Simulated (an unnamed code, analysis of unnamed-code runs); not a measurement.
# V_S (site 2) in monolayer SiS2: energy, spin and levels

Question: what does V_S (site 2) cost in monolayer SiS2, which spin state does it take, and where do its states lie against the vacuum level? Model: a cell of 48 host atoms with 1 S taken out, with vacuum above and below.

Method: plane-wave PAW DFT, LDA; supercells relaxed in a periodic cell with vacuum, the primitive cell and the final single points with the Coulomb interaction cut along the normal, in the unnamed code.

Most raw output is cut from this account.

## Step 1: Set-up

The cell holds 47 atoms: 16 Si and 31 S. Its edges and angles: a = 11.576 Å, b = 14.972 Å, c = 33.000 Å, α = 90.0°, β = 90.0°, γ = 90.0°. It derives from SiS2 (SiS2 monolayer (from P2_1/c)), repeated 2×2×1. Vacuum lies along c. Nearest the centre at fractional (0.577, 0.615, 0.452): Si25 at 2.12 Å, Si38 at 2.13 Å, S42 at 3.37 Å, S43 at 3.38 Å, S20 at 3.38 Å, S18 at 3.54 Å, S34 at 3.55 Å, S29 at 3.62 Å.

Structure file:

```xyz
47
Lattice="11.5757 0.0000 0.0000 0.0000 14.9723 0.0000 0.0000 0.0000 33.0000" Properties=species:S:1:pos:R:3
Si   -0.0392    7.4870   15.7251
Si    2.8547    1.7140   15.7251
Si    3.8776    3.7439   17.2749
Si    0.9837    5.4570   17.2749
S     0.7842    5.6044   15.1603
S     3.6781    3.5965   15.1603
S     0.8862    1.7290   14.9150
S     3.7801   -0.0142   14.9150
S     3.0542    1.8613   17.8397
S     0.1603    7.3396   17.8397
S     2.9522    5.4721   18.0850
S     0.0583    3.7289   18.0850
Si   -0.0392   14.9731   15.7251
Si    2.8547    9.2001   15.7251
Si    3.8776   11.2301   17.2749
Si    0.9837   12.9432   17.2749
S     0.7842   13.0906   15.1603
S     3.6781   11.0827   15.1603
S     0.8862    9.2151   14.9150
S     3.7801    7.4720   14.9150
S     3.0542    9.3475   17.8397
S     0.1603   14.8258   17.8397
S     2.9522   12.9582   18.0850
S     0.0583   11.2150   18.0850
Si    5.7486    7.4870   15.7251
Si    8.6426    1.7140   15.7251
Si    9.6654    3.7439   17.2749
Si    6.7715    5.4570   17.2749
S     6.5720    5.6044   15.1603
S     9.4660    3.5965   15.1603
S     6.6740    1.7290   14.9150
S     9.5679   -0.0142   14.9150
S     8.8420    1.8613   17.8397
S     5.9481    7.3396   17.8397
S     8.7400    5.4721   18.0850
S     5.8461    3.7289   18.0850
Si    5.7486   14.9731   15.7251
Si    8.6426    9.2001   15.7251
Si    9.6654   11.2301   17.2749
Si    6.7715   12.9432   17.2749
S     6.5720   13.0906   15.1603
S     9.4660   11.0827   15.1603
S     9.5679    7.4720   14.9150
S     8.8420    9.3475   17.8397
S     5.9481   14.8258   17.8397
S     8.7400   12.9582   18.0850
S     5.8461   11.2150   18.0850
```

The cell's shortest repeat is 11.6 Å.

## Step 2: The perfect sheet

One layer is cut from the bulk crystal and relaxed, atoms and in-plane cell, with the Coulomb interaction cut along the normal so that the layer doesn't feel its images.

The input, cell/input.yaml:

```yaml
crystal:
  lattice:
    - [5.879571, 0.0, 0.0]
    - [0.0, 7.946856, 0.0]
    - [0.0, 0.0, 27.019175]
  atoms:
    - { symbol: Si, position: [0.0, 1.0, 0.4731113] }
    - { symbol: Si, position: [0.5, 0.2290619, 0.4731113] }
    - { symbol: Si, position: [0.6631801, 0.5, 0.5268887] }
    - { symbol: Si, position: [0.1631801, 0.7290619, 0.5268887] }
    - { symbol: S, position: [0.1260317, 0.7613086, 0.448945] }
    - { symbol: S, position: [0.6260317, 0.4677533, 0.448945] }
    - { symbol: S, position: [0.1617956, 0.2180959, 0.444129] }
    - { symbol: S, position: [0.6617956, 0.010966, 0.444129] }
    - { symbol: S, position: [0.5371484, 0.2613086, 0.551055] }
    - { symbol: S, position: [0.0371484, 0.9677533, 0.551055] }
    - { symbol: S, position: [0.5013845, 0.7180959, 0.555871] }
    - { symbol: S, position: [0.0013845, 0.510966, 0.555871] }
  periodic: [true, true, false]
basis:
  ecutwfc: 420
  xc_grid: 2
hamiltonian:
  xc: lda
kpoints:
  mp_grid: { grid: [6, 4, 1] }
scf:
  occupations: { method: fermi_dirac, width: 0.02 }
  max_iter: 60
relax:
  f_tol: 0.005
  max_steps: 60
  cell: {}
output:
  forces: true
checkpoint:
  write: "../cell.run"
  compress: false
  write_wavefunctions: false
  write_every: 100000
```

On the command line:

```sh
$ dft run input.yaml --threads 4 --pin off --max-ram 15073MiB --backend cpu --events-out ev --progress --plain --runs-dir out
```

It took 2 min on 4 threads of Arm Neoverse V1, shared host; peak memory 2.1 GiB; 7.6 min of CPU time.

The in-plane vectors went from 5.880 and 7.947 Å, as in the bulk, to 5.788 and 7.486 Å; the layer is 3.17 Å thick between its outer atoms.

## Step 3: Does the sheet stay flat and symmetric?

The defect-free supercell is relaxed from atoms displaced by 0.08 Å at random. A buckling or a charge-density wave of the sheet itself would otherwise be counted to the defect.

The input, pristine.relax/input.yaml:

```yaml
crystal:
  lattice:
    - [11.5756663701, 0.0, 0.0]
    - [0.0, 14.9723176951, 0.0]
    - [0.0, 0.0, 15.0]
  atoms:
    - { symbol: Si, position: [-0.0033861129, 0.5000553645, 0.4483429332] }
    - { symbol: Si, position: [0.2466138871, 0.1144755855, 0.4483429332] }
    - { symbol: Si, position: [0.3349761629, 0.2500553645, 0.5516570668] }
    - { symbol: Si, position: [0.0849761629, 0.3644755855, 0.5516570668] }
[... 38 atom lines left out ...]
    - { symbol: S, position: [0.5765555581, 0.6154786829, 0.394335754] }
    - { symbol: S, position: [0.8265555581, 0.4990522671, 0.394335754] }
    - { symbol: S, position: [0.7638437767, 0.6243189519, 0.5893144498] }
    - { symbol: S, position: [0.5138437767, 0.9902119981, 0.5893144498] }
    - { symbol: S, position: [0.7550344919, 0.8654786829, 0.605664246] }
    - { symbol: S, position: [0.5050344919, 0.7490522671, 0.605664246] }
basis:
  ecutwfc: 420
  xc_grid: 2
hamiltonian:
  xc: lda
kpoints:
  mp_grid: { grid: [1, 1, 1] }
scf:
  occupations: { method: fermi_dirac, width: 0.01 }
  max_iter: 60
output:
  forces: true
relax:
  f_tol: 0.015
  max_steps: 100
  random_displacement: { amplitude: 0.08, seed: 2938 }
```

Wall time 33 s (4 threads); peak memory 1.6 GiB.

At the zone centre alone the symmetric supercell lies within 5 meV an atom of the primitive cell's dense mesh.

It ends 0.005 eV below the symmetric cell, so the symmetric sheet is kept as the host.

## Step 4: Band edges against the vacuum level

With the interaction cut along the normal, the potential far from the sheet is the zero of energy, so band edges and defect states of different cells share one scale, as long as a cell has no dipole along the normal.

The input, host/input.yaml:

```yaml
crystal:
  lattice:
    - [5.7878331851, 0.0, 0.0]
    - [0.0, 7.4861588475, 0.0]
    - [0.0, 0.0, 33.0]
  atoms:
    - { symbol: Si, position: [-0.0067722258, 1.0001107289, 0.4765195151] }
    - { symbol: Si, position: [0.4932277742, 0.2289511711, 0.4765195151] }
    - { symbol: Si, position: [0.6699523258, 0.5001107289, 0.5234804849] }
    - { symbol: Si, position: [0.1699523258, 0.7289511711, 0.5234804849] }
    - { symbol: S, position: [0.1354925466, 0.7486379039, 0.4594025228] }
    - { symbol: S, position: [0.6354925466, 0.4804239961, 0.4594025228] }
    - { symbol: S, position: [0.1531111162, 0.2309573658, 0.4519707973] }
    - { symbol: S, position: [0.6531111162, -0.0018954658, 0.4519707973] }
    - { symbol: S, position: [0.5276875534, 0.2486379039, 0.5405974772] }
    - { symbol: S, position: [0.0276875534, 0.9804239961, 0.5405974772] }
    - { symbol: S, position: [0.5100689838, 0.7309573658, 0.5480292027] }
    - { symbol: S, position: [0.0100689838, 0.4981045342, 0.5480292027] }
  periodic: [true, true, false]
basis:
  ecutwfc: 420
  xc_grid: 2
hamiltonian:
  xc: lda
kpoints:
  mp_grid: { grid: [2, 2, 1] }
  band_path: { path: [VBM, CBM], npoints: 1 }
scf:
  occupations: { method: fixed }
  max_iter: 60
output:
  forces: true
  eigenvalues: true
  write_potential: true
  volumetric_format: npy
```

The job ended after 57 s (4 threads; peak memory 1.8 GiB).

The band edges were searched for over the zone, on the density of this mesh. The valence top lies 6.58 eV and the conduction bottom 3.51 eV below the vacuum level: a gap of 3.07 eV.

## Step 5: Relaxing the neutral defect

Atoms start from random displacements, so no symmetry is imposed. The relaxation runs in a plain periodic cell, 17 Å high against 33 Å with the cut-off, with 14 Å between the perfect sheet and its image; that is cheaper, but a defect with a dipole feels the field of its images there.

The input, q0.relax/input.yaml:

```yaml
crystal:
  lattice:
    - [11.57566637, 0.0, 0.0]
    - [0.0, 14.9723177, 0.0]
    - [0.0, 0.0, 17.0]
  atoms:
    - { symbol: Si, position: [-0.00338611, 0.50005536, 0.45442024] }
    - { symbol: Si, position: [0.24661389, 0.11447559, 0.45442024] }
    - { symbol: Si, position: [0.33497616, 0.25005536, 0.54557976] }
    - { symbol: Si, position: [0.08497616, 0.36447559, 0.54557976] }
    - { symbol: S, position: [0.06774627, 0.37431895, 0.42119313] }
    - { symbol: S, position: [0.31774627, 0.240212, 0.42119313] }
    - { symbol: S, position: [0.07655556, 0.11547868, 0.40676684] }
    - { symbol: S, position: [0.32655556, -0.00094773, 0.40676684] }
[... 35 atom lines left out ...]
    - { symbol: S, position: [0.76384378, 0.62431895, 0.57880687] }
    - { symbol: S, position: [0.51384378, 0.990212, 0.57880687] }
    - { symbol: S, position: [0.75503449, 0.86547868, 0.59323316] }
    - { symbol: S, position: [0.50503449, 0.74905227, 0.59323316] }
basis:
  ecutwfc: 420
  xc_grid: 2
hamiltonian:
  xc: lda
kpoints:
  mp_grid: { grid: [1, 1, 1] }
scf:
  occupations: { method: fixed }
  max_iter: 60
output:
  forces: true
relax:
  f_tol: 0.02
  max_steps: 80
  random_displacement: { amplitude: 0.03, seed: 2888 }
```

Wall time 79 s (4 threads); peak memory 1.7 GiB.

In the next tables energies count from the displaced start, and moves from the positions in the input.

The steps of the relaxation:

| step | energy less that of the first step (eV) | largest force component (eV/Å) |
| --- | --- | --- |
| 1 | 0.0000 | 1.4495 |
| 2 | -0.7549 | 0.9235 |
| 3 | -1.1727 | 0.3477 |
| 4 | -1.3686 | 0.2954 |
| 5 | -1.4463 | 0.4343 |
| 6 | -1.4660 | 0.4318 |
| 7 | -1.5066 | 0.0473 |
| 8 | -1.5066 | 0.0473 |
| 9 | -1.5163 | 0.0451 |
| 10 | -1.5192 | 0.0452 |
| 11 | -1.5206 | 0.0181 |
| 12 | -1.5206 | 0.0181 |

The atoms that moved most (Å, from the sites as typed, ahead of the random displacement, the mean shift of all atoms taken out):

| atom | dx | dy | dz | length |
| --- | --- | --- | --- | --- |
| S20 | 0.647 | 0.391 | -0.225 | 0.789 |
| S42 | -0.634 | -0.312 | -0.029 | 0.707 |
| Si25 | 0.461 | 0.155 | 0.159 | 0.512 |
| Si38 | -0.278 | -0.387 | 0.166 | 0.504 |
| S24 | -0.099 | -0.166 | -0.381 | 0.427 |
| S19 | 0.216 | -0.214 | -0.266 | 0.404 |
| Si39 | -0.194 | -0.181 | -0.128 | 0.294 |
| Si14 | 0.185 | 0.034 | -0.182 | 0.262 |

The atoms nearest to the centre after the run:

| atom | distance (Å) |
| --- | --- |
| Si25 | 1.908 |
| Si38 | 1.995 |
| S20 | 2.633 |
| S42 | 2.668 |
| S43 | 3.486 |
| S29 | 3.621 |
| S34 | 3.674 |
| Si14 | 3.689 |
| S18 | 3.697 |
| S47 | 3.701 |
| S44 | 3.720 |

Among the atoms that came to bonding distance: Si38–Si25 2.45 Å (from 3.36).

With the common shift of the atoms taken out, the largest displacement is 0.79 Å, and the sheet with its defect is 0.49 Å thicker than the perfect one.

## Step 6: Energies and states on the vacuum scale

Single points with the cut-off give energies without the images along the normal, and levels against the vacuum; the images in the plane remain.

The cell differs from the one that the last finished run ended in (c 17.000 → 33.000 Å).

The input, q0.point.lda/input.yaml:

```yaml
crystal:
  lattice:
    - [11.57566637, 0.0, 0.0]
    - [0.0, 14.9723177, 0.0]
    - [0.0, 0.0, 33.0]
  atoms:
    - { symbol: Si, position: [0.00458431, 0.4975895, 0.47481876] }
    - { symbol: Si, position: [0.24647166, 0.11773528, 0.47873629] }
[... 17 atom lines left out ...]
    - { symbol: S, position: [0.38243068, 0.52504643, 0.44521623] }
[... 4 atom lines left out ...]
    - { symbol: Si, position: [0.53640886, 0.51025479, 0.48140887] }
[... 3 atom lines left out ...]
    - { symbol: S, position: [0.57828151, 0.37524437, 0.4646296] }
[... 8 atom lines left out ...]
    - { symbol: Si, position: [0.72259041, 0.58851124, 0.48162959] }
[... 3 atom lines left out ...]
    - { symbol: S, position: [0.76293041, 0.71928057, 0.4585853] }
    - { symbol: S, position: [0.83107135, 0.49099993, 0.45274689] }
[... 3 atom lines left out ...]
    - { symbol: S, position: [0.50030724, 0.74703761, 0.54305813] }
  periodic: [true, true, false]
basis:
  ecutwfc: 420
  xc_grid: 2
hamiltonian:
  xc: lda
kpoints:
  mp_grid: { grid: [1, 1, 1] }
scf:
  occupations: { method: fixed }
  max_iter: 60
output:
  forces: true
  eigenvalues: true
  eigenstates: { localisation: true }
  populations: true
  band_densities: [{ bands: [v1, v1] }, { bands: [c1, c1] }]
  write_density: true
  write_potential: true
  volumetric_format: npy
checkpoint:
  write: "../q0.point.lda.run"
  compress: false
  write_wavefunctions: false
  write_every: 100000
```

Wall time 43 s (4 threads); peak memory 3.4 GiB; 2.7 min of CPU time.

With the cut-off the largest force on the relaxed structure is 0.020 eV/Å, so the structure stays at rest.

States next to the filling edge at the first k-point, on the run's own zero (eigenstates.tsv). The participation number counts the atoms that a state is spread over, of 47; bands count from 0.

| spin | band | energy (eV) | occupation | participation | largest share on | share |
| --- | --- | --- | --- | --- | --- | --- |
| both | 119 | -6.786 | 2.00 | 21.8 | S21 | 0.08 |
| both | 120 | -6.730 | 2.00 | 21.8 | S6 | 0.11 |
| both | 121 | -6.712 | 2.00 | 22.0 | S19 | 0.10 |
| both | 122 | -6.674 | 2.00 | 18.4 | S10 | 0.13 |
| both | 123 | -6.618 | 2.00 | 17.5 | S42 | 0.11 |
| both | 124 | -6.513 | 2.00 | 12.2 | S29 | 0.20 |
| both | 125 | -3.620 | 0.00 | 19.5 | Si25 | 0.14 |
| both | 126 | -3.469 | 0.00 | 35.8 | Si25 | 0.07 |
| both | 127 | -3.270 | 0.00 | 36.3 | Si25 | 0.06 |
| both | 128 | -3.235 | 0.00 | 19.5 | Si38 | 0.14 |
| both | 129 | -3.112 | 0.00 | 28.4 | S44 | 0.08 |

Under LDA at the zone centre alone, the highest filled state is spread over 12 of 47 atoms, and the lowest empty one, 2.89 eV above it, is spread over 19 of 47 atoms.

Löwdin populations of the atoms near the centre, and their excess over far atoms of the same element, which can also hold differences between inequivalent host sites (the log counts sites from 0):

| atom | distance from the centre (Å) | electrons | excess |
| --- | --- | --- | --- |
| Si25 | 1.91 | 3.438 | 0.154 |
| Si38 | 1.99 | 3.463 | 0.179 |
| S20 | 2.63 | 6.222 | 0.003 |
| S42 | 2.67 | 6.224 | 0.005 |
| S43 | 3.49 | 6.236 | 0.018 |
| S29 | 3.62 | 6.219 | 0.001 |
| S34 | 3.67 | 6.210 | -0.009 |
| Si14 | 3.69 | 3.276 | -0.008 |

Smooth density of the highest filled band in the ca plane at fractional y = 0.615, through the centre, with atoms of Si and S within 0.45 Å of it.

Values in units of 1e-2 Å⁻³, 13 rows by 16 columns, each cell a mean:
```
0.0 0.0 0.0 0.0 0.0 0.0 0.0 0.0 0.0 0.0 0.0 0.0 0.0 0.0 0.0 0.0
0.0 0.0 0.0 0.0 0.0 0.0 0.0 0.1 0.1 0.0 0.1 0.1 0.0 0.0 0.0 0.0
0.0 0.0 0.0 0.0 0.0 0.0 0.0 0.0 0.0 0.0 0.2 0.3 0.0 0.0 0.0 0.0
0.0 0.0 0.0 0.0 0.0 0.0 0.0 0.0 0.0 0.0 0.3 0.4 0.0 0.0 0.0 0.0
0.0 0.0 0.0 0.0 0.0 0.0 0.0 0.0 0.0 0.0 0.1 0.1 0.0 0.0 0.0 0.0
0.0 0.0 0.0 0.0 0.0 0.0 0.0 0.0 0.0 0.0 0.0 0.0 0.0 0.0 0.0 0.0
0.0 0.0 0.0 0.0 0.0 0.0 0.0 0.1 0.0 0.0 0.0 0.0 0.0 0.0 0.0 0.0
0.0 0.0 0.0 0.0 0.0 0.0 0.1 0.4 0.3 0.1 0.2 0.2 0.0 0.0 0.0 0.0
0.0 0.0 0.0 0.0 0.0 0.0 0.1 0.4 0.5 0.3 1.9 1.2 0.0 0.0 0.0 0.0
0.0 0.0 0.0 0.0 0.0 0.0 0.0 0.1 0.1 0.1 0.9 0.7 0.0 0.0 0.0 0.0
0.0 0.0 0.0 0.0 0.0 0.0 0.0 0.1 0.2 0.2 1.2 1.0 0.0 0.0 0.0 0.0
0.0 0.0 0.0 0.0 0.0 0.0 0.0 0.1 0.2 0.0 0.1 0.1 0.0 0.0 0.0 0.0
0.0 0.0 0.0 0.0 0.0 0.0 0.0 0.0 0.0 0.0 0.0 0.0 0.0 0.0 0.0 0.0
```
Columns run along c (16.0 Å, from fractional 0.21 to 0.69 of the cell), rows up along a (11.6 Å). Atoms in or near the plane, at fractional coordinates: Si at (0.47, 0.26), S at (0.44, 0.10), S at (0.54, 0.27), Si at (0.48, 0.72), S at (0.54, 0.76).

Smooth density of the lowest empty band in the ca plane at fractional y = 0.615, through the centre, with atoms of Si and S within 0.45 Å of it.

Values in units of 1e-2 Å⁻³, 13 rows by 16 columns, each cell a mean:
```
0.0 0.0 0.0 0.0 0.0 0.0 0.0 0.2 0.5 0.5 0.2 0.0 0.0 0.0 0.0 0.0
0.0 0.0 0.0 0.0 0.0 0.0 0.0 0.1 0.3 0.5 0.3 0.0 0.0 0.0 0.0 0.0
0.0 0.0 0.0 0.0 0.0 0.0 0.0 0.0 0.1 0.3 1.2 0.2 0.1 0.0 0.0 0.0
0.0 0.0 0.0 0.0 0.0 0.0 0.0 0.0 0.3 0.2 0.9 0.7 0.0 0.0 0.0 0.0
0.0 0.0 0.0 0.0 0.0 0.0 0.0 0.1 0.2 0.1 0.1 0.2 0.0 0.0 0.0 0.0
0.0 0.0 0.0 0.0 0.0 0.0 0.0 0.3 1.5 1.6 0.3 0.0 0.0 0.0 0.0 0.0
0.0 0.0 0.0 0.0 0.0 0.0 0.0 0.1 0.8 1.5 0.4 0.0 0.0 0.0 0.0 0.0
0.0 0.0 0.0 0.0 0.0 0.0 0.0 0.1 0.3 0.1 0.0 0.0 0.0 0.0 0.0 0.0
0.0 0.0 0.0 0.0 0.0 0.0 0.0 0.1 0.4 0.2 0.1 0.2 0.0 0.0 0.0 0.0
0.0 0.0 0.0 0.0 0.0 0.0 0.1 0.1 0.1 0.1 0.1 0.2 0.0 0.0 0.0 0.0
0.0 0.0 0.0 0.0 0.0 0.0 0.0 0.3 0.9 0.1 0.1 0.0 0.0 0.0 0.0 0.0
0.0 0.0 0.0 0.0 0.0 0.0 0.0 0.4 0.7 0.0 0.0 0.0 0.0 0.0 0.0 0.0
0.0 0.0 0.0 0.0 0.0 0.0 0.1 0.9 0.9 0.2 0.1 0.0 0.0 0.0 0.0 0.0
```
Columns run along c (16.0 Å, from fractional 0.21 to 0.69 of the cell), rows up along a (11.6 Å). Atoms in or near the plane, at fractional coordinates: Si at (0.47, 0.26), S at (0.44, 0.10), S at (0.54, 0.27), Si at (0.48, 0.72), S at (0.54, 0.76).

Electrostatic potential energy in the ca plane at fractional y = 0.615, through the centre, with atoms of Si and S within 0.45 Å of it. With pseudopotentials it is smooth inside the atoms' cores, unlike the true potential.

Values in eV, 13 rows by 16 columns, each cell a mean:
```
  0   0   0   0   0   0   0  -1  -2  -2  -1  -1   0   0   0   0
  0   0   0   0   0   0   0   0  -1  -2  -2  -3  -1   0   0   0
  0   0   0   0   0   0   0  -1  -9 -15 -20 -32  -4   0   0   0
  0   0   0   0   0   0   0  -3 -24 -35 -21 -31  -4   0   0   0
  0   0   0   0   0   0  -1  -2  -9 -14  -4  -3   0   0   0   0
  0   0   0   0   0   0   0  -1  -2  -3  -1   0   0   0   0   0
  0   0   0   0   0   0   0  -1  -2  -3  -1  -1   0   0   0   0
  0   0   0   0   0   0   0  -1  -3  -2  -1  -1   0   0   0   0
  0   0   0   0   0   0   0  -4 -18 -13 -15 -13  -1   0   0   0
  0   0   0   0   0   0  -1  -7 -37 -29 -33 -30  -2   0   0   0
  0   0   0   0   0   0  -1 -10 -21 -12 -11  -9  -1   0   0   0
  0   0   0   0   0   0  -2 -31 -29  -2   0   0   0   0   0   0
  0   0   0   0   0   0  -1 -16 -14  -2  -1   0   0   0   0   0
```
Columns run along c (16.0 Å, from fractional 0.21 to 0.69 of the cell; values clipped at the 3rd and 97th percentile), rows up along a (11.6 Å). Atoms in or near the plane, at fractional coordinates: Si at (0.47, 0.26), S at (0.44, 0.10), S at (0.54, 0.27), Si at (0.48, 0.72), S at (0.54, 0.76).

Formation energy from total energies, with S (S12 rings, Pnnm; not the stable S8 form) as references:

| total moment (μB) | formation energy (eV) |
| --- | --- |
| 0 | 1.87 |

At the limits that the elements set: 1.87 eV (S-rich) and 0.92 eV (Si-rich); other compounds of these elements are not counted.

## Step 7: Outcome

* valence top of the perfect sheet below vacuum: 6.58 eV
* gap of the perfect sheet (LDA): 3.07 eV
* largest displacement, common shift taken out: 0.79 Å
* atoms nearest to the centre: Si 1.91, Si 1.99, S 2.63, S 2.67, S 3.49, S 3.62, S 3.67 Å
* formation energy, elements as references (LDA): 1.87 eV
* moment of the lowest state among those obtained: 0 μB
* levels over 0.1 eV inside the gap, on about a quarter of the atoms or fewer: 0
* further levels over 0.1 eV inside the gap, spread wider: 1

What this shows: Under LDA the neutral defect costs 1.87 eV against the perfect sheet and the elements' reference phases, without spin polarisation, the only state obtained. At the first k-point no level inside the gap and clear of its edges is confined to about a quarter of the atoms or fewer. 1 more level lies inside the gap, spread over more atoms. What this leaves open: the images lie 11.6 Å apart in the plane; semilocal functionals make the gap too small and spread bound carriers; Kohn–Sham levels are not transition levels, and excitons, strong in sheets, are left out; a free-standing sheet, no substrate.

[Logs are printed without paths, hosts, clocks, repeated set-up lines and the standing remarks that a program may print on its own settings, such as how far it seeks lower states.]

[Hosts, paths, dates, database ids (printed as entryN), source tags and the programs' standing remarks are cut or masked in the printed files.]

[Maps of the electrostatic potential energy from the unnamed code leave out the sawtooth potential of an applied field or a dipole correction, so their vacuum need not be flat.]
